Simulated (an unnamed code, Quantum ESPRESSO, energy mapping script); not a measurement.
# Spin model of VCl2O from collinear orders, part 3 of 3

How strongly do the moments of VCl2O couple under PBE+U (3.52 eV), QE, GBRV? The plan is to run several orders and fit a Heisenberg model.

PBE with U = 3.52 eV on V d, ortho-atomic projectors; plane waves, U on orthogonalised atomic orbitals unless named otherwise, collinear spin, no spin–orbit coupling.

So far. Step 7 (Run 5 (parallel; cell C, 8 atoms)): The run ends ferromagnetic. For each magnetic atom its energy differs from the parallel run of the first cell by -0.48 meV, an error that one common reference would have brought in. Step 8 (Compensated +− start in cell C (8 atoms)): The run ends antiferromagnetic, 9.00 meV a magnetic atom above the parallel order of its cell, a difference that unlike orbital or electronic states can set, not exchange alone.

### 9. Parallel start in cell D (8 atoms)

Level of this step: PBE with U = 3.52 eV on V d, ortho-atomic projectors, GBRV potentials (Quantum ESPRESSO).

A new cell needs its own zero of energy.

This run holds the same structure in another cell (a 5.064 → 3.518 Å, b 5.064 → 3.642 Å, c 7.017 → 13.089 Å, α 89.3 → 90.0°, β 68.9 → 90.0°, γ 88.0 → 90.0°).

Input file pw.in:

```
&control
  calculation = 'scf'
  prefix = 'pw'
  outdir = './tmp/'
  pseudo_dir = './pseudo/'
  verbosity = 'low'
/
&system
  ibrav = 0
  nat = 8
  ntyp = 3
  ecutwfc = 45
  ecutrho = 360
  nbnd = 48
  occupations = 'smearing'
  smearing = 'fd'
  degauss = 0.00367493
  nspin = 2
  starting_magnetization(1) = 0.1538
/
&electrons
  conv_thr = 2.0e-08
  electron_maxstep = 120
  mixing_beta = 0.3
  mixing_mode = 'plain'
/
ATOMIC_SPECIES
  V 50.9415 V.upf
  Cl 35.4500 Cl.upf
  O 15.9990 O.upf
CELL_PARAMETERS angstrom
  3.51788800 0.00000000 0.00000000
  0.00000000 3.64216000 0.00000000
  0.00000000 0.00000000 13.08909800
ATOMIC_POSITIONS crystal
  V 0.00000000 0.50000000 0.00000000
  V 0.50000000 0.00000000 0.50000000
  Cl 0.00000000 0.00000000 0.62718200
  Cl 0.50000000 0.50000000 0.12718200
  Cl 0.00000000 0.00000000 0.37281800
  Cl 0.50000000 0.50000000 0.87281800
  O 0.00000000 0.00000000 0.00000000
  O 0.50000000 0.50000000 0.50000000
K_POINTS automatic
  7 7 2 0 0 0
HUBBARD {ortho-atomic}
U V-3d 3.52
```

Command:

```sh
$ OMP_NUM_THREADS=1 mpirun -n 4 pw.x -nk 4 -in pw.in > pw.out
```

The log of the run:

```text
[banner, memory and clock lines left out]
Program PWSCF v.7.5 starts
[...]
unit-cell volume          =    1131.7418 (a.u.)^3
     number of atoms/cell      =            8
[...]
number of electrons       =        66.00
     number of Kohn-Sham states=           48
     kinetic-energy cutoff     =      45.0000  Ry
     charge density cutoff     =     360.0000  Ry
[...]
The total energy is F=E-TS. E is the sum of the following terms:
     one-electron contribution =    -381.17997884 Ry
     hartree contribution      =     208.73770918 Ry
     xc contribution           =     -91.18993891 Ry
     ewald contribution        =    -224.91513209 Ry
     Hubbard energy            =       0.42239684 Ry
     total magnetization       =     2.00 Bohr mag/cell
     absolute magnetization    =     3.12 Bohr mag/cell
     convergence has been achieved in  17 iterations
[key lines of the parts left out:]
!    total energy              =    -488.12494446 Ry
the Fermi energy is     3.1427 ev
```

Hardware: 4 MPI ranks of Arm Neoverse V1, shared host.

The run ends ferromagnetic. For each magnetic atom its energy differs from the parallel run of the first cell by 0.03 meV, an error that one common reference would have brought in.

### 10. Compensated +− start in cell D (8 atoms)

This order reverses 0 of the 2 neighbours at 3.52 Å, 0 of the 2 neighbours at 3.64 Å and 0 of the 4 neighbours at 5.06 Å, counted for an average magnetic atom.

pw.in: that of step 9 with these lines changed.

```diff
@@ -10,6 +10,6 @@
   nat = 8
-  ntyp = 3
+  ntyp = 4
   ecutwfc = 45
   ecutrho = 360
-  nbnd = 48
+  nbnd = 46
   occupations = 'smearing'
@@ -19,2 +19,3 @@
   starting_magnetization(1) = 0.1538
+  starting_magnetization(2) = -0.1538
 /
@@ -27,3 +28,4 @@
 ATOMIC_SPECIES
-  V 50.9415 V.upf
+  V1 50.9415 V.upf
+  V2 50.9415 V.upf
   Cl 35.4500 Cl.upf
@@ -35,4 +37,4 @@
 ATOMIC_POSITIONS crystal
-  V 0.00000000 0.50000000 0.00000000
-  V 0.50000000 0.00000000 0.50000000
+  V1 0.00000000 0.50000000 0.00000000
+  V2 0.50000000 0.00000000 0.50000000
   Cl 0.00000000 0.00000000 0.62718200
@@ -46,2 +48,3 @@
 HUBBARD {ortho-atomic}
-U V-3d 3.52
+U V1-3d 3.52
+U V2-3d 3.52
```

The log of the run:

```text
[banner, memory and clock lines left out]
Program PWSCF v.7.5 starts
[...]
unit-cell volume          =    1131.7418 (a.u.)^3
     number of atoms/cell      =            8
[...]
number of electrons       =        66.00
     number of Kohn-Sham states=           46
     kinetic-energy cutoff     =      45.0000  Ry
     charge density cutoff     =     360.0000  Ry
[...]
The total energy is F=E-TS. E is the sum of the following terms:
     one-electron contribution =    -381.18000464 Ry
     hartree contribution      =     208.73776823 Ry
     xc contribution           =     -91.18995905 Ry
     ewald contribution        =    -224.91513209 Ry
     Hubbard energy            =       0.42239569 Ry
     total magnetization       =     0.00 Bohr mag/cell
     absolute magnetization    =     3.12 Bohr mag/cell
     convergence has been achieved in  17 iterations
[key lines of the parts left out:]
!    total energy              =    -488.12493249 Ry
the Fermi energy is     3.1412 ev
```

The run ends antiferromagnetic, 0.08 meV a magnetic atom above the parallel order of its cell, a difference that unlike orbital or electronic states can set, not exchange alone.

### 11. Mapping onto a Heisenberg model

Each energy difference is a sum of couplings weighted by the pairs that the order reverses. A few near shells are fitted to the differences by least squares. Energies are those extrapolated to zero occupation width, not the free energies F.

The orders that converged (zero: parallel moments in the same cell):

```
                   order  atoms  energy (meV a magnetic atom)  moments (μB)  moments kept as typed  opposed neighbours at 3.52, 3.64, 5.06 Å
      parallel in cell A      8                          0.00          0.89                    yes                                   0, 0, 0
compensated +− in cell A      8                          2.86          0.87                    yes                                   2, 0, 4
      parallel in cell B      8                          0.00          0.90                    yes                                   0, 0, 0
compensated +− in cell B      8                          8.18          0.86                    yes                                   0, 2, 4
      parallel in cell C      8                          0.00          0.90                    yes                                   0, 0, 0
compensated +− in cell C      8                          9.00          0.84                    yes                                   2, 2, 0
      parallel in cell D      8                          0.00          0.89                    yes                                   0, 0, 0
compensated +− in cell D      8                          0.08          0.89                    yes                                   0, 0, 0
```

The Heisenberg fit (each pair counts twice, positive J is ferromagnetic):

```
pair  distance (Å)  neighbours  J (meV)
 V–V          3.52           2    0.459
 V–V          3.64           2     1.79
 V–V          5.06           4    0.128
```

### 12. Results

```json
{
  "couplings": "not to be trusted"
}
```

What this shows: The warning signs here (open shells started apart) can come from unlike orbital states, and these open shells were not started from one set of occupation matrices, so the fitted couplings are not taken as the crystal's.

9 further runs of the session are left out of this account and of its counts and ranges: runs hit by known faults of a program or its files, repeats, responses too ill-conditioned to give a U, cells squeezed past sense, harmless faults, or fits whose shells could not be counted again from the structure.

[Logs and program files are shortened in this print: banners, set-up blocks, solver, clock and traceback lines can be left out without a mark of their own.]

[Logs are printed without paths, hosts, clocks, repeated set-up lines and the standing remarks that a program may print on its own settings, such as how far it seeks lower states.]

[Hosts, paths, dates, database ids (printed as entryN), source tags and the programs' standing remarks are cut or masked in the printed files.]

[Where a cell is said to come from a database of computed structures, the database is the Materials Project.]
